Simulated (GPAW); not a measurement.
**Optical response of CdI2**

Aim: the dielectric function of CdI2, and the optical constants that follow from it. The cell comes from an older database entry, whose edges can differ from later determinations, mostly by under a per cent.

Method: DFT, PBE, plane-wave PAW (GPAW data sets), scalar-relativistic, RPA, optical limit, in GPAW 26.7.0.

### 1. Starting point

Symmetry: P-3m1, No. 164, trigonal system. Conventional cell: a = 4.244 Å, b = 4.244 Å, c = 6.859 Å, α = 90.00°, β = 90.00°, γ = 120.00°. Nearest to I lie 3 Cd at 2.99 Å. Nearest to Cd lie 6 I at 2.99 Å. Farther neighbours and most contacts between anions are not listed.

Coordinates:

```cif
data_structure
_symmetry_space_group_name_H-M 'P 1'
_symmetry_Int_Tables_number 1
_cell_length_a 4.2440
_cell_length_b 4.2440
_cell_length_c 6.8590
_cell_angle_alpha 90.000
_cell_angle_beta 90.000
_cell_angle_gamma 120.000
_cell_volume 106.99
loop_
_atom_site_label
_atom_site_type_symbol
_atom_site_fract_x
_atom_site_fract_y
_atom_site_fract_z
_atom_site_occupancy
I1 I 0.66667 0.33333 0.75080 1
I2 I 0.33333 0.66667 0.24920 1
Cd3 Cd 0.00000 0.00000 0.00000 1
```

### 2. Bands for the response

The response needs many more empty bands than the density does.

This step: DFT, PBE, plane-wave PAW (GPAW data sets), scalar-relativistic, bands at fixed density (GPAW 26.7.0).

nscf.py reads:

```python
from ase.dft.bandgap import bandgap
from gpaw import GPAW, FermiDirac

calc = GPAW('gs.gpw').fixed_density(kpts={'size': (9, 9, 5), 'gamma': True}, nbands=95, convergence={'bands': 89},
                                    occupations=FermiDirac(0.001), txt='nscf.txt')
print('gap (eV)', bandgap(calc, output=None)[0])
print('direct gap (eV)', bandgap(calc, direct=True, output=None)[0])
print('top band over the Fermi level (eV)', min(calc.get_eigenvalues(kpt=k)[88] for k in range(len(calc.get_ibz_k_points()))) - calc.get_fermi_level())
calc.write('full.gpw', mode='all')
```

On the command line:

```bash
OMP_NUM_THREADS=1 python nscf.py
```

Numbers of over 12 decimals in the logs are rounded to 6 here.

Log:

```text
Diagonalizing LCAO Hamiltonian
Converting LCAO to pw mode
convergence criteria:
- Maximum integral of absolute [eigenst]ate change: 4e-08 eV^2 / valence electron
maximum number of iterations: 150

SCF iterations
|iter     |      energy | eigst |  dens |
|iter:   1||             | +4.00 |       |
|iter:   2||             | +2.81 |       |
|iter:   3||             | +1.84 |       |
|iter:   4||             | +0.84 |       |
|iter:   5||             | -0.02 |       |
|iter:   6||             | -0.72 |       |
|iter:   7||             | -1.30 |       |
|iter:   8||             | -1.82 |       |
|iter:   9||             | -2.35 |       |
|iter:  10||             | -2.85 |       |
|iter:  11||             | -3.38 |       |
|iter:  12||             | -3.89 |       |
|iter:  13||             | -4.42 |       |
|iter:  14||             | -4.91 |       |
|iter:  15||             | -5.42 |       |
|iter:  16||             | -5.79 |       |
|iter:  17||             | -6.10 |       |
|iter:  18||             | -6.37 |       |
|iter:  19||             | -6.65 |       |
|iter:  20||             | -6.90 |       |
|iter:  21||             | -7.13 |       |
|iter:  22||             | -7.36 |       |
|iter:  23||             | -7.54c|       |
SCF steps: 23
  __  _  _
 | _ |_)|_||  |
 |__||  | ||/\| - 26.7.0

Versions:
  Python: 3.12.14
  ASE:    3.29.0
  Numpy:  2.5.5
  Scipy:  1.18.1
  Libxc:  7.0.0

Input parameters:
  mode=PW(ecut=500.0),
  convergence={'bands': 89},
  gpts=array([24, 24, 36]),
  kpts=MonkhorstPack(size=(9, 9, 5), gamma=True),
  maxiter=150,
  nbands=95,
  occupations=Occupations(name='fermi-dirac', width=0.001, fixmagmom=False),
  parallel={},
  xc=XC(name='PBE')

--- standard output ---
gap (eV) 2.364864
direct gap (eV) 2.637856
top band over the Fermi level (eV) 39.491183
```

Elapsed: 8.8 min, on 1 thread of Arm Neoverse V1, shared host; peak memory 0.4 GiB.

This step gave:

| Property | Result |
| --- | --- |
| gap on the k-mesh | 2.365 eV |
| direct gap on the mesh | 2.638 eV |

### 3. Dielectric function, RPA

Transitions between filled and empty bands, summed over the zone, give the optical response, so mesh, band count and broadening shape it.

The induced potential is part of this response.

This step: DFT, PBE, plane-wave PAW (GPAW data sets), scalar-relativistic, RPA, optical limit (GPAW 26.7.0).

df.py reads:

```python
from gpaw.response.df import DielectricFunction

df = DielectricFunction('full.gpw', frequencies={'type': 'nonlinear', 'domega0': 0.03, 'omega2': 8},
                        ecut=50,
                        eta=0.15,
                        nbands=89,
                        txt='df.txt')
for direction in ['x', 'z']:
    df.get_dielectric_function(xc='RPA', direction=direction, filename=f'df_{direction}.csv')
```

On the command line:

```bash
OMP_NUM_THREADS=1 python df.py
```

Log:

```text
Using integrator: PointIntegrator
NonLinearFrequencyDescriptor(from 0.000 to 56.600 eV, 481 points)
Nonperiodic BCs:  [False False False]
Using integrator: PointIntegrator
NonLinearFrequencyDescriptor(from 0.000 to 56.600 eV, 481 points)
Nonperiodic BCs:  [False False False]

Calculating chi0 body with:
    Ground state adapter containing:
    Number of spins: 1
    Number of kpoints: 405
    Number of irreducible kpoints: 50
    Number of completely occupied states: 13
    Number of partially occupied states: 13

    Linear response parametrization:
    q_c: [0.0, 0.0, 0.0]
    Number of frequency points: 481
    Planewave cutoff: 50.0
    Number of bands: 89
    Number of planewaves: 97
    Broadening (eta): 0.15

Integrating chi0 body.

Symmetries of q_c:
    Direct symmetries (Uq -> q): 12
    Indirect symmetries (TUq -> q): 0
In total 12 allowed symmetries.

50 groups of equivalent kpoints. 87.654321% reduction.

Integral kind: spectral function

Calculating chi0 optical extensions with:
    Ground state adapter containing:
    Number of spins: 1
    Number of kpoints: 405
    Number of irreducible kpoints: 50
    Number of completely occupied states: 13
    Number of partially occupied states: 13

    Linear response parametrization:
    Number of frequency points: 481
    Planewave cutoff: 50.0
    Number of bands: 89
    Number of planewaves: 97
    Broadening (eta): 0.15
Integrating chi0 head and wings.

Symmetries of q_c:
    Direct symmetries (Uq -> q): 12
    Indirect symmetries (TUq -> q): 0
In total 12 allowed symmetries.

50 groups of equivalent kpoints. 87.654321% reduction.

Integral kind: spectral function wings
```

Wall time 54 s (1 thread); peak memory 0.47 GiB.

Numbers from this step:

| Item | Value |
| --- | --- |
| electronic dielectric constant ε∞, mean over x, y and z (by symmetry where fewer were run) | 4.902 |
| main peak of Im epsilon, first axis | 5.871 eV |

The Im ε has structure finer than the step of the table below, so its rows give means over 0.5 eV, whole bins alone (the curve runs from 0 to 14.0 eV). Peaks (eV: height): E ∥ x 4.56: 6.17, 5.87: 8.07; E ∥ z 3.51: 3.11, 6.02: 6.13, 8.70: 4.94.

Values under the direct gap are tails of Lorentzian lines. The Im ε by photon energy; means over each step:

```
photon energy (eV)   E ∥ x   E ∥ z
               0.5  0.0244  0.0183
               1.0  0.0535  0.0409
               1.5  0.0955  0.0761
               2.0   0.174   0.154
               2.5   0.481   0.537
               3.0    1.54    2.33
               3.5    3.40    2.82
               4.0    5.72    1.90
               4.5    5.81    1.39
               5.0    5.71    1.53
               5.5    6.48    3.83
               6.0    6.81    5.61
               6.5    4.94    5.01
               7.0    4.34    4.68
               7.5    4.03    4.30
               8.0    3.65    3.82
               8.5    3.29    4.52
               9.0    2.45    4.24
               9.5    2.36    3.67
              10.0    2.03    2.91
              10.5    1.76    2.18
              11.0    1.51    1.82
              11.5    1.31    1.53
              12.0    1.19    1.17
              12.5    1.16    1.03
              13.0    1.06    1.06
              13.5   0.927   0.935
```

Re ε against photon energy:

```
photon energy (eV)    E ∥ x    E ∥ z
               0.0     5.18     4.35
               0.5     5.22     4.38
               1.0     5.34     4.47
               1.5     5.58     4.66
               2.0     6.00     5.00
               2.5     6.81     5.75
               3.0     7.57     6.22
               3.5     8.25     4.28
               4.0     6.39     3.75
               4.5     4.97     4.24
               5.0     5.15     5.47
               5.5     3.50     6.59
               6.0   0.0791     4.18
               6.5    0.565     2.94
               7.0   0.0611     1.85
               7.5    0.260     1.41
               8.0    0.126     1.05
               8.5   -0.875     1.40
               9.0   -0.543   -0.182
               9.5   -0.282   -0.450
              10.0   -0.507   -0.914
              10.5   -0.421   -0.952
              11.0   -0.307   -0.579
              11.5   -0.315   -0.647
              12.0  -0.0656   -0.397
              12.5  -0.0340   -0.116
              13.0  -0.0388  -0.0645
              13.5   0.0277   0.0799
```

Refractive index n and extinction k against photon energy:

```
photon energy (eV)  n, E ∥ x  k, E ∥ x  n, E ∥ z  k, E ∥ z
               0.0      2.28         0      2.09         0
               0.5      2.28   0.00531      2.09   0.00434
               1.0      2.31    0.0115      2.12   0.00956
               1.5      2.36    0.0199      2.16    0.0173
               2.0      2.45    0.0346      2.24    0.0329
               2.5      2.61    0.0792      2.40     0.100
               3.0      2.76     0.271      2.55     0.533
               3.5      2.93     0.568      2.19     0.710
               4.0      2.76      1.11      2.00     0.479
               4.5      2.53      1.20      2.09     0.329
               5.0      2.52      1.10      2.36     0.287
               5.5      2.32      1.37      2.67     0.733
               6.0      1.90      1.88      2.40      1.26
               6.5      1.68      1.50      2.09      1.20
               7.0      1.47      1.45      1.84      1.24
               7.5      1.48      1.39      1.69      1.21
               8.0      1.35      1.30      1.54      1.16
               8.5      1.12      1.46      1.76      1.31
               9.0      1.01      1.25      1.41      1.47
               9.5      1.04      1.17      1.30      1.46
              10.0     0.890      1.14      1.03      1.41
              10.5     0.834      1.06     0.838      1.29
              11.0     0.769     0.948     0.812      1.11
              11.5     0.706     0.902     0.704      1.07
              12.0     0.759     0.801     0.642     0.899
              12.5     0.760     0.782     0.672     0.753
              13.0     0.722     0.748     0.707     0.751
              13.5     0.695     0.675     0.705     0.646
```

The reflectivity at normal incidence has structure finer than the step of the table below, so its rows give means over 0.5 eV, whole bins alone (the curve runs from 0 to 14.0 eV). Peaks (eV: height): E ∥ x 3.94: 28.6, 5.97: 36.5, 7.67: 29.0, 8.58: 32.5, 9.75: 27.6, 11.40: 25.0; E ∥ z 2.98: 20.9, 6.02: 27.2, 7.79: 24.7, 10.45: 33.4, 11.48: 30.6.

The reflectivity at normal incidence by photon energy; means over each step:

```
photon energy (eV)  E ∥ x (%)  E ∥ z (%)
               0.5       15.3       12.5
               1.0       15.7       12.8
               1.5       16.4       13.5
               2.0       17.7       14.7
               2.5       20.0       17.0
               3.0       22.6       19.8
               3.5       25.7       17.1
               4.0       27.6       13.2
               4.5       26.5       13.4
               5.0       26.1       17.1
               5.5       28.5       23.3
               6.0       34.0       25.9
               6.5       28.8       24.0
               7.0       28.1       23.8
               7.5       27.3       22.9
               8.0       26.8       21.6
               8.5       31.7       24.3
               9.0       27.7       29.2
               9.5       25.2       29.9
              10.0       26.8       32.4
              10.5       25.5       32.4
              11.0       23.8       28.7
              11.5       23.4       29.6
              12.0       19.0       27.1
              12.5       18.2       20.3
              13.0       18.2       18.6
              13.5       16.6       15.8
```

Values under the direct gap are tails of Lorentzian lines. Im ε, E ∥ x against photon energy; read off at these points:

```
photon energy (eV)  without local fields  with local fields
             0.000                     0                  0
             0.250                0.0145             0.0119
             0.500                0.0295             0.0243
             0.750                0.0459             0.0377
             1.000                0.0645             0.0531
             1.250                0.0867             0.0713
             1.500                 0.114             0.0942
             1.750                 0.151              0.125
             2.000                 0.204              0.169
             2.250                 0.292              0.244
             2.500                 0.484              0.413
             2.750                  1.11              0.981
             3.000                  1.71               1.50
             3.250                  2.74               2.29
             3.500                  4.20               3.33
             3.750                  6.41               4.84
             4.000                  7.85               6.15
             4.250                  7.06               5.59
             4.500                  7.43               6.06
             4.750                  5.73               5.07
             5.000                  6.77               5.57
             5.173                  8.19               6.83
             5.250                  7.85               6.61
             5.500                  7.80               6.37
             5.750                  8.83               7.37
             5.816                  9.22               7.89
             5.867                  9.15               8.07
             6.000                  7.67               7.13
             6.250                  6.05               5.12
             6.500                  6.32               5.04
             6.750                  5.99               4.76
             7.000                  5.26               4.28
             7.250                  5.01               4.01
             7.500                  5.22               4.13
             7.750                  4.84               3.76
             8.000                  5.12               3.52
             8.250                  5.00               3.92
             8.500                  3.84               3.29
             8.750                  3.16               2.60
             9.000                  3.14               2.53
             9.250                  2.86               2.23
             9.500                  2.91               2.43
             9.750                  2.45               2.26
            10.000                  2.19               2.03
            10.250                  2.00               1.87
            10.500                  1.83               1.76
            10.750                  1.65               1.63
            11.000                  1.50               1.46
            11.250                  1.49               1.52
            11.500                  1.24               1.27
            11.750                  1.21               1.17
            12.000                  1.23               1.22
            12.250                  1.16               1.17
            12.500                  1.18               1.19
            12.750                  1.11               1.09
            13.000                  1.10               1.08
            13.250                 0.973              0.963
            13.500                  1.01              0.937
            13.750                  1.02              0.885
```

Optical constants at common wavelengths, from n + ik = √ε:

```
wavelength (nm)   n x    k x  R (%) x   1/α x   n z    k z  R (%) z   1/α z
           1550  2.30  0.009     15.5   14 µm  2.10  0.007     12.7   17 µm
           1064  2.33  0.014     15.9  6.1 µm  2.13  0.012     13.0  7.2 µm
            800  2.37  0.021     16.5  3.0 µm  2.16  0.018     13.5  3.5 µm
            532  2.54  0.055     19.0  764 nm  2.33  0.061     16.0  695 nm
            450  2.72  0.183     21.6  195 nm  2.51  0.207     18.8  173 nm
            308  2.72  1.125     28.0   22 nm  2.00  0.472     13.2   52 nm
            193  1.68  1.484     28.4   10 nm  2.09  1.168     23.4   13 nm
```

Below the direct gap, k and the depth come from the tails of the Lorentzian lines, not from transitions.

Rows near the edge hang on the gap, which this functional as a rule makes too small, and phonon-assisted absorption is left out.

At 1064 nm the birefringence n(z) − n(x) is -0.199: the crystal is uniaxial negative at this level.

### 4. What came out

```json
{
  "electronic dielectric constant ε∞, mean over x, y and z (by symmetry where fewer were run) (RPA)": "4.90",
  "main peak of Im epsilon, first axis": "5.87 eV"
}
```

In words: At this level (PBE, RPA) CdI2 has a mean ε∞ = 4.90 and n = 2.30 at 1550 nm (E ∥ x), and Im ε peaks at 5.9 eV (E ∥ x). On the mesh the gap is 2.36 eV and the least direct gap 2.64 eV, so on this mesh the band edges lie at different points. Local fields change the static value along x from 5.96 to 5.18 (-13 %). Distinct maxima of Im ε, read by a parabola through the highest points, lie at 3.99 eV (6.2), 4.56 eV (6.2), 5.18 eV (6.8) and 5.87 eV (8.1) for E ∥ x. The static values by axis are 5.18 (x), 4.35 (z). At 1064 nm the birefringence n(z) − n(x) is -0.199: the crystal is uniaxial negative at this level. Excitons and phonon-assisted transitions are missing; PBE gaps are as a rule too small, which pulls the onset down and ε∞ up. Spin-orbit coupling is left out although heavy atoms are present. The sum runs over mesh points, so small or evenly spaced maxima can still be ripples of the mesh. In this version of GPAW the matrix elements of the optical limit are incomplete, which can lower ε − 1 by up to a tenth where first-row anions or d states rule, and shift it by more in d metals.

[Machine, clock and banner lines and Python warnings are left out of the logs.]

[Logs are printed without paths, hosts, clocks, repeated set-up lines and the standing remarks that a program may print on its own settings, such as how far it seeks lower states.]

[Hosts, paths, dates, database ids (printed as entryN), source tags and the programs' standing remarks are cut or masked in the printed files.]
